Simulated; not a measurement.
**Sr2YIrO6: which magnetic order is lowest**

Does Sr2YIrO6 prefer parallel or opposed moments?

Calculated with an electronic-structure code; PBEsol with U = 2 eV on Ir d; plane-wave spin-polarised DFT, collinear, default PAW files, self-consistent single point.

Report form: the programs' logs are mostly left out.

## 1. Starting point

The structure is monoclinic, space group P2_1/c (No. 14). The conventional cell has a = 5.825 Å, b = 5.880 Å, c = 10.084 Å, α = 90.00°, β = 124.90°, γ = 90.00°. Nearest to Sr lie 10 O at 2.56 to 3.31 Å. Nearest to Y lie 6 O at 2.23 to 2.24 Å. Nearest to Ir lie 6 O at 1.99 Å. Nearest to O lie 1 Ir at 1.99 Å and 1 Y at 2.23 Å and 4 Sr at 2.56 to 3.31 Å. Nearest to O lie 1 Ir at 1.99 Å and 1 Y at 2.24 Å and 3 Sr at 2.58 to 2.89 Å. Nearest to O lie 1 Ir at 1.99 Å and 1 Y at 2.24 Å and 3 Sr at 2.58 to 2.92 Å. Farther neighbours and most contacts between anions are not listed.

## 2. Run 1 (ferro ++)

The first start has every moment pointing the same way.

Contents of input.yaml:

```yaml
crystal:
  lattice:
    - [5.824886, 0.0, 0.0]
    - [0.0, 5.87991, 0.0]
    - [-5.76924, 0.0, 8.270439]
  atoms:
    - { symbol: Sr, position: [0.7413, 0.9641, 0.749209] }
    - { symbol: Sr, position: [0.2587, 0.4641, 0.750791] }
    - { symbol: Sr, position: [0.2587, 0.0359, 0.250791] }
    - { symbol: Sr, position: [0.7413, 0.5359, 0.249209] }
    - { symbol: "Y", position: [0.0, 0.5, 0.0] }
    - { symbol: "Y", position: [0.0, 0.0, 0.5] }
    - { symbol: Ir, position: [0.5, 0.0, 0.0], spin: 1.0 }
    - { symbol: Ir, position: [0.5, 0.5, 0.5], spin: 1.0 }
    - { symbol: O, position: [0.807183, 0.518149, 0.734753] }
    - { symbol: O, position: [0.192817, 0.018149, 0.765247] }
    - { symbol: O, position: [0.192817, 0.481851, 0.265247] }
    - { symbol: O, position: [0.807183, 0.981851, 0.234753] }
    - { symbol: O, position: [0.657048, 0.772219, 0.460586] }
    - { symbol: O, position: [0.342952, 0.272219, 0.039414] }
    - { symbol: O, position: [0.342952, 0.227781, 0.539414] }
    - { symbol: O, position: [0.657048, 0.727781, 0.960586] }
    - { symbol: O, position: [0.733891, 0.199585, 0.962542] }
    - { symbol: O, position: [0.266109, 0.699585, 0.537458] }
    - { symbol: O, position: [0.266109, 0.800415, 0.037458] }
    - { symbol: O, position: [0.733891, 0.300415, 0.462542] }
magnetization:
  spin_polarized: true
kpoints:
  mp_grid: { grid: [6, 6, 4] }
hamiltonian:
  xc: pbesol
  hubbard: { sites: [{ species: Ir, l: d, u_eff: 2.0 }] }
scf:
  occupations: { method: fermi_dirac, width: 0.02 }
checkpoint:
  write: ground.run
  compress: false
  write_wavefunctions: false
  write_every: 100000
```

Started as:

```bash
$ dft run input.yaml --threads 32 --pin off --max-ram 143360MiB --backend cuda --events-out ev --progress --plain --runs-dir out
```

The job ended after 44 s (1 × NVIDIA GB200 with 32 threads of Arm Neoverse V2, shared host; peak memory 5.6 GiB).

Site moment by atom:

| atom | site moment (μB) |
| --- | --- |
| Sr1 | 0.006 |
| Sr2 | 0.006 |
| Sr3 | 0.006 |
| Sr4 | 0.006 |
| Y5 | -0.003 |
| Y6 | -0.003 |
| Ir7 | 0.810 |
| Ir8 | 0.810 |
| O9 | 0.120 |
| O10 | 0.120 |
| O11 | 0.120 |
| O12 | 0.120 |
| O13 | 0.121 |
| O14 | 0.121 |
| O15 | 0.121 |
| O16 | 0.121 |
| O17 | 0.127 |
| O18 | 0.127 |
| O19 | 0.127 |
| O20 | 0.127 |

The run ends ferromagnetic, with moments up to 0.810 μB.

## 3. Run 2 (antiferro q=(0,0,1/2) +−+−)

Wavevectors q are in fractions of the reciprocal vectors of the first cell as typed.

Opposed moments come next; the k mesh has the same density, so that energies compare.

The shells start from the occupation matrices of the lowest run so far, in the hope that the orders share one orbital state.

This order needs a doubled cell of 40 atoms.

Contents of input.yaml:

```yaml
crystal:
  lattice:
    - [5.824886, 0.0, 0.0]
    - [0.0, 5.87991, 0.0]
    - [-11.53848, 0.0, 16.540878]
  atoms:
    - { symbol: Sr, position: [0.7413, 0.9641, 0.3746045] }
    - { symbol: Sr, position: [0.7413, 0.9641, 0.8746045] }
    - { symbol: Sr, position: [0.2587, 0.4641, 0.3753955] }
    - { symbol: Sr, position: [0.2587, 0.4641, 0.8753955] }
    - { symbol: Sr, position: [0.2587, 0.0359, 0.1253955] }
    - { symbol: Sr, position: [0.2587, 0.0359, 0.6253955] }
    - { symbol: Sr, position: [0.7413, 0.5359, 0.1246045] }
    - { symbol: Sr, position: [0.7413, 0.5359, 0.6246045] }
    - { symbol: "Y", position: [0.0, 0.5, 0.0] }
    - { symbol: "Y", position: [0.0, 0.5, 0.5] }
    - { symbol: "Y", position: [0.0, 0.0, 0.25] }
    - { symbol: "Y", position: [0.0, 0.0, 0.75] }
    - { symbol: Ir, position: [0.5, 0.0, 0.0], spin: 1.0 }
    - { symbol: Ir, position: [0.5, 0.0, 0.5], spin: -1.0 }
    - { symbol: Ir, position: [0.5, 0.5, 0.25], spin: 1.0 }
    - { symbol: Ir, position: [0.5, 0.5, 0.75], spin: -1.0 }
    - { symbol: O, position: [0.807183, 0.518149, 0.3673765] }
    - { symbol: O, position: [0.807183, 0.518149, 0.8673765] }
    - { symbol: O, position: [0.192817, 0.018149, 0.3826235] }
    - { symbol: O, position: [0.192817, 0.018149, 0.8826235] }
    - { symbol: O, position: [0.192817, 0.481851, 0.1326235] }
    - { symbol: O, position: [0.192817, 0.481851, 0.6326235] }
    - { symbol: O, position: [0.807183, 0.981851, 0.1173765] }
    - { symbol: O, position: [0.807183, 0.981851, 0.6173765] }
    - { symbol: O, position: [0.657048, 0.772219, 0.230293] }
    - { symbol: O, position: [0.657048, 0.772219, 0.730293] }
    - { symbol: O, position: [0.342952, 0.272219, 0.019707] }
    - { symbol: O, position: [0.342952, 0.272219, 0.519707] }
    - { symbol: O, position: [0.342952, 0.227781, 0.269707] }
    - { symbol: O, position: [0.342952, 0.227781, 0.769707] }
    - { symbol: O, position: [0.657048, 0.727781, 0.480293] }
    - { symbol: O, position: [0.657048, 0.727781, 0.980293] }
    - { symbol: O, position: [0.733891, 0.199585, 0.481271] }
    - { symbol: O, position: [0.733891, 0.199585, 0.981271] }
    - { symbol: O, position: [0.266109, 0.699585, 0.268729] }
    - { symbol: O, position: [0.266109, 0.699585, 0.768729] }
    - { symbol: O, position: [0.266109, 0.800415, 0.018729] }
    - { symbol: O, position: [0.266109, 0.800415, 0.518729] }
    - { symbol: O, position: [0.733891, 0.300415, 0.231271] }
    - { symbol: O, position: [0.733891, 0.300415, 0.731271] }
magnetization:
  spin_polarized: true
kpoints:
  mp_grid: { grid: [6, 6, 2] }
hamiltonian:
  xc: pbesol
  hubbard:
    occupation_matrices:
      a6_more:
        matrix:
          - [0.5657, 0.1683, -0.0396, -0.0189, 0.009]
          - [0.1683, 0.9233, 0.0121, 0.0023, -0.0197]
          - [-0.0396, 0.0121, 0.9605, -0.0341, -0.1027]
          - [-0.0189, 0.0023, -0.0341, 0.9454, -0.1361]
          - [0.009, -0.0197, -0.1027, -0.1361, 0.5634]
      a6_less:
        matrix:
          - [0.4956, 0.0506, -0.0355, 0.0164, -0.0002]
          - [0.0506, 0.5801, -0.0333, 0.044, -0.0144]
          - [-0.0355, -0.0333, 0.7091, -0.1022, -0.03]
          - [0.0164, 0.044, -0.1022, 0.6279, -0.0326]
          - [-0.0002, -0.0144, -0.03, -0.0326, 0.4915]
      a7_more:
        matrix:
          - [0.5657, 0.1683, 0.0396, -0.0189, -0.009]
          - [0.1683, 0.9233, -0.0121, 0.0023, 0.0197]
          - [0.0396, -0.0121, 0.9605, 0.0341, -0.1027]
          - [-0.0189, 0.0023, 0.0341, 0.9454, 0.1361]
          - [-0.009, 0.0197, -0.1027, 0.1361, 0.5634]
      a7_less:
        matrix:
          - [0.4956, 0.0506, 0.0355, 0.0164, 0.0002]
          - [0.0506, 0.5801, 0.0333, 0.044, 0.0144]
          - [0.0355, 0.0333, 0.7091, 0.1022, -0.03]
          - [0.0164, 0.044, 0.1022, 0.6279, 0.0326]
          - [0.0002, 0.0144, -0.03, 0.0326, 0.4915]
    sites:
      - { site: 12, l: d, u_eff: 2.0, starting_ns: [{ spin: up, occupation_matrix: a6_more }, { spin: down, occupation_matrix: a6_less }] }
      - { site: 13, l: d, u_eff: 2.0, starting_ns: [{ spin: up, occupation_matrix: a6_less }, { spin: down, occupation_matrix: a6_more }] }
      - { site: 14, l: d, u_eff: 2.0, starting_ns: [{ spin: up, occupation_matrix: a7_more }, { spin: down, occupation_matrix: a7_less }] }
      - { site: 15, l: d, u_eff: 2.0, starting_ns: [{ spin: up, occupation_matrix: a7_less }, { spin: down, occupation_matrix: a7_more }] }
scf:
  occupations: { method: fermi_dirac, width: 0.02 }
  lower_state_search: "off"
checkpoint:
  write: ground.run
  compress: false
  write_wavefunctions: false
  write_every: 100000
```

Wall time 8 s (1 × NVIDIA GB200 with 32 threads); peak memory 2.5 GiB.

Site moment by element, in μB:

| element | atoms | mean | spread (r.m.s.) | least | largest |
| --- | --- | --- | --- | --- | --- |
| Sr | 8 | 0.000 | 0.004 | -0.006 | 0.006 |
| Y | 4 | 0.000 | 0.001 | -0.001 | 0.001 |
| Ir | 4 | 0.000 | 0.800 | -0.800 | 0.800 |
| O | 24 | 0.000 | 0.106 | -0.121 | 0.121 |

The atoms farthest from the mean of their element:

| atom | x, y, z (Å) | site moment (μB) |
| --- | --- | --- |
| Ir13 | 2.91, 0.00, 0.00 | 0.800 |
| Ir14 | -2.86, 0.00, 8.27 | -0.800 |
| Ir15 | 0.03, 2.94, 4.14 | 0.800 |
| Ir16 | -5.74, 2.94, 12.41 | -0.800 |
| O37 | 1.33, 4.71, 0.31 | 0.121 |
| O39 | 1.61, 1.77, 3.83 | 0.121 |
| O38 | -4.44, 4.71, 8.58 | -0.121 |
| O40 | -4.16, 1.77, 12.10 | -0.121 |

The run ends antiferromagnetic, with moments up to 0.800 μB, 1.56 meV an atom above the first run in free energy.

## 4. Run 3 (antiferro q=(0,1/2,0) +−+−)

A self-consistent run from these starting moments shows which magnetic state they lead to.

The shells start from the occupation matrices of the lowest run so far, in the hope that the orders share one orbital state.

This order needs a doubled cell of 40 atoms.

This run holds the same structure in another cell (b 5.880 → 11.760 Å, c 20.168 → 10.084 Å).

input.yaml, the sections that differ from step 3:

```yaml
crystal:
  lattice:
    - [5.824886, 0.0, 0.0]
    - [0.0, 11.75982, 0.0]
    - [-5.76924, 0.0, 8.270439]
  atoms:
    - { symbol: Sr, position: [0.7413, 0.48205, 0.749209] }
    - { symbol: Sr, position: [0.7413, 0.98205, 0.749209] }
    - { symbol: Sr, position: [0.2587, 0.23205, 0.750791] }
    - { symbol: Sr, position: [0.2587, 0.73205, 0.750791] }
    - { symbol: Sr, position: [0.2587, 0.01795, 0.250791] }
    - { symbol: Sr, position: [0.2587, 0.51795, 0.250791] }
    - { symbol: Sr, position: [0.7413, 0.26795, 0.249209] }
    - { symbol: Sr, position: [0.7413, 0.76795, 0.249209] }
    - { symbol: "Y", position: [0.0, 0.25, 0.0] }
    - { symbol: "Y", position: [0.0, 0.75, 0.0] }
    - { symbol: "Y", position: [0.0, 0.0, 0.5] }
    - { symbol: "Y", position: [0.0, 0.5, 0.5] }
    - { symbol: Ir, position: [0.5, 0.0, 0.0], spin: 1.0 }
    - { symbol: Ir, position: [0.5, 0.5, 0.0], spin: -1.0 }
    - { symbol: Ir, position: [0.5, 0.25, 0.5], spin: 1.0 }
    - { symbol: Ir, position: [0.5, 0.75, 0.5], spin: -1.0 }
    - { symbol: O, position: [0.807183, 0.2590745, 0.734753] }
    - { symbol: O, position: [0.807183, 0.7590745, 0.734753] }
    - { symbol: O, position: [0.192817, 0.0090745, 0.765247] }
    - { symbol: O, position: [0.192817, 0.5090745, 0.765247] }
    - { symbol: O, position: [0.192817, 0.2409255, 0.265247] }
    - { symbol: O, position: [0.192817, 0.7409255, 0.265247] }
    - { symbol: O, position: [0.807183, 0.4909255, 0.234753] }
    - { symbol: O, position: [0.807183, 0.9909255, 0.234753] }
    - { symbol: O, position: [0.657048, 0.3861095, 0.460586] }
    - { symbol: O, position: [0.657048, 0.8861095, 0.460586] }
    - { symbol: O, position: [0.342952, 0.1361095, 0.039414] }
    - { symbol: O, position: [0.342952, 0.6361095, 0.039414] }
    - { symbol: O, position: [0.342952, 0.1138905, 0.539414] }
    - { symbol: O, position: [0.342952, 0.6138905, 0.539414] }
    - { symbol: O, position: [0.657048, 0.3638905, 0.960586] }
    - { symbol: O, position: [0.657048, 0.8638905, 0.960586] }
    - { symbol: O, position: [0.733891, 0.0997925, 0.962542] }
    - { symbol: O, position: [0.733891, 0.5997925, 0.962542] }
    - { symbol: O, position: [0.266109, 0.3497925, 0.537458] }
    - { symbol: O, position: [0.266109, 0.8497925, 0.537458] }
    - { symbol: O, position: [0.266109, 0.4002075, 0.037458] }
    - { symbol: O, position: [0.266109, 0.9002075, 0.037458] }
    - { symbol: O, position: [0.733891, 0.1502075, 0.462542] }
    - { symbol: O, position: [0.733891, 0.6502075, 0.462542] }
kpoints:
  mp_grid: { grid: [6, 3, 4] }
# magnetization, hamiltonian, scf, checkpoint: as in step 3
```

Wall time 7.6 s (1 × NVIDIA GB200 with 32 threads); peak memory 2.4 GiB; 93 s of CPU time.

Site moment by element, in μB:

| element | atoms | mean | spread (r.m.s.) | least | largest |
| --- | --- | --- | --- | --- | --- |
| Sr | 8 | 0.000 | 0.003 | -0.003 | 0.003 |
| Y | 4 | 0.000 | 0.001 | -0.001 | 0.001 |
| Ir | 4 | 0.000 | 0.791 | -0.791 | 0.791 |
| O | 24 | 0.000 | 0.099 | -0.119 | 0.119 |

The atoms farthest from the mean of their element:

| atom | x, y, z (Å) | site moment (μB) |
| --- | --- | --- |
| Ir13 | 2.91, 0.00, 0.00 | 0.791 |
| Ir14 | 2.91, 5.88, 0.00 | -0.791 |
| Ir15 | 0.03, 2.94, 4.14 | 0.791 |
| Ir16 | 0.03, 8.82, 4.14 | -0.791 |
| O40 | 1.61, 7.65, 3.83 | -0.119 |
| O34 | -1.28, 7.05, 7.96 | -0.119 |
| O33 | -1.28, 1.17, 7.96 | 0.119 |
| O39 | 1.61, 1.77, 3.83 | 0.119 |

The run ends antiferromagnetic, with moments up to 0.791 μB, 2.27 meV an atom above the first run in free energy.

## 5. Start 4: antiferro q=(1/2,0,0) +−+−

The density is converged from the given moments; the state reached depends on that start.

The shells start from the occupation matrices of the lowest run so far, in the hope that the orders share one orbital state.

This order needs a doubled cell of 40 atoms.

This run holds the same structure in another cell (a 5.825 → 11.650 Å, b 11.760 → 5.880 Å).

input.yaml, the sections that differ from step 4:

```yaml
crystal:
  lattice:
    - [11.649772, 0.0, 0.0]
    - [0.0, 5.87991, 0.0]
    - [-5.76924, 0.0, 8.270439]
  atoms:
    - { symbol: Sr, position: [0.37065, 0.9641, 0.749209] }
    - { symbol: Sr, position: [0.87065, 0.9641, 0.749209] }
    - { symbol: Sr, position: [0.12935, 0.4641, 0.750791] }
    - { symbol: Sr, position: [0.62935, 0.4641, 0.750791] }
    - { symbol: Sr, position: [0.12935, 0.0359, 0.250791] }
    - { symbol: Sr, position: [0.62935, 0.0359, 0.250791] }
    - { symbol: Sr, position: [0.37065, 0.5359, 0.249209] }
    - { symbol: Sr, position: [0.87065, 0.5359, 0.249209] }
    - { symbol: "Y", position: [0.0, 0.5, 0.0] }
    - { symbol: "Y", position: [0.5, 0.5, 0.0] }
    - { symbol: "Y", position: [0.0, 0.0, 0.5] }
    - { symbol: "Y", position: [0.5, 0.0, 0.5] }
    - { symbol: Ir, position: [0.25, 0.0, 0.0], spin: 1.0 }
    - { symbol: Ir, position: [0.75, 0.0, 0.0], spin: -1.0 }
    - { symbol: Ir, position: [0.25, 0.5, 0.5], spin: 1.0 }
    - { symbol: Ir, position: [0.75, 0.5, 0.5], spin: -1.0 }
    - { symbol: O, position: [0.4035915, 0.518149, 0.734753] }
    - { symbol: O, position: [0.9035915, 0.518149, 0.734753] }
    - { symbol: O, position: [0.0964085, 0.018149, 0.765247] }
    - { symbol: O, position: [0.5964085, 0.018149, 0.765247] }
    - { symbol: O, position: [0.0964085, 0.481851, 0.265247] }
    - { symbol: O, position: [0.5964085, 0.481851, 0.265247] }
    - { symbol: O, position: [0.4035915, 0.981851, 0.234753] }
    - { symbol: O, position: [0.9035915, 0.981851, 0.234753] }
    - { symbol: O, position: [0.328524, 0.772219, 0.460586] }
    - { symbol: O, position: [0.828524, 0.772219, 0.460586] }
    - { symbol: O, position: [0.171476, 0.272219, 0.039414] }
    - { symbol: O, position: [0.671476, 0.272219, 0.039414] }
    - { symbol: O, position: [0.171476, 0.227781, 0.539414] }
    - { symbol: O, position: [0.671476, 0.227781, 0.539414] }
    - { symbol: O, position: [0.328524, 0.727781, 0.960586] }
    - { symbol: O, position: [0.828524, 0.727781, 0.960586] }
    - { symbol: O, position: [0.3669455, 0.199585, 0.962542] }
    - { symbol: O, position: [0.8669455, 0.199585, 0.962542] }
    - { symbol: O, position: [0.1330545, 0.699585, 0.537458] }
    - { symbol: O, position: [0.6330545, 0.699585, 0.537458] }
    - { symbol: O, position: [0.1330545, 0.800415, 0.037458] }
    - { symbol: O, position: [0.6330545, 0.800415, 0.037458] }
    - { symbol: O, position: [0.3669455, 0.300415, 0.462542] }
    - { symbol: O, position: [0.8669455, 0.300415, 0.462542] }
kpoints:
  mp_grid: { grid: [3, 6, 4] }
# magnetization, hamiltonian, scf, checkpoint: as in step 4
```

It took 4.9 s on 1 × NVIDIA GB200 with 32 threads; peak memory 2.4 GiB.

The run ends antiferromagnetic, with moments up to 0.794 μB, 1.39 meV an atom above the first run in free energy.

[end of part 1 of 2]

[Logs and program files are shortened in this print: banners, set-up blocks, solver, clock and traceback lines can be left out without a mark of their own.]

[Logs are printed without paths, hosts, clocks, repeated set-up lines and the standing remarks that a program may print on its own settings, such as how far it seeks lower states.]

[Hosts, paths, dates, database ids (printed as entryN), source tags and the programs' standing remarks are cut or masked in the printed files.]

[Where a cell is said to come from a database of computed structures, the database is the Materials Project.]
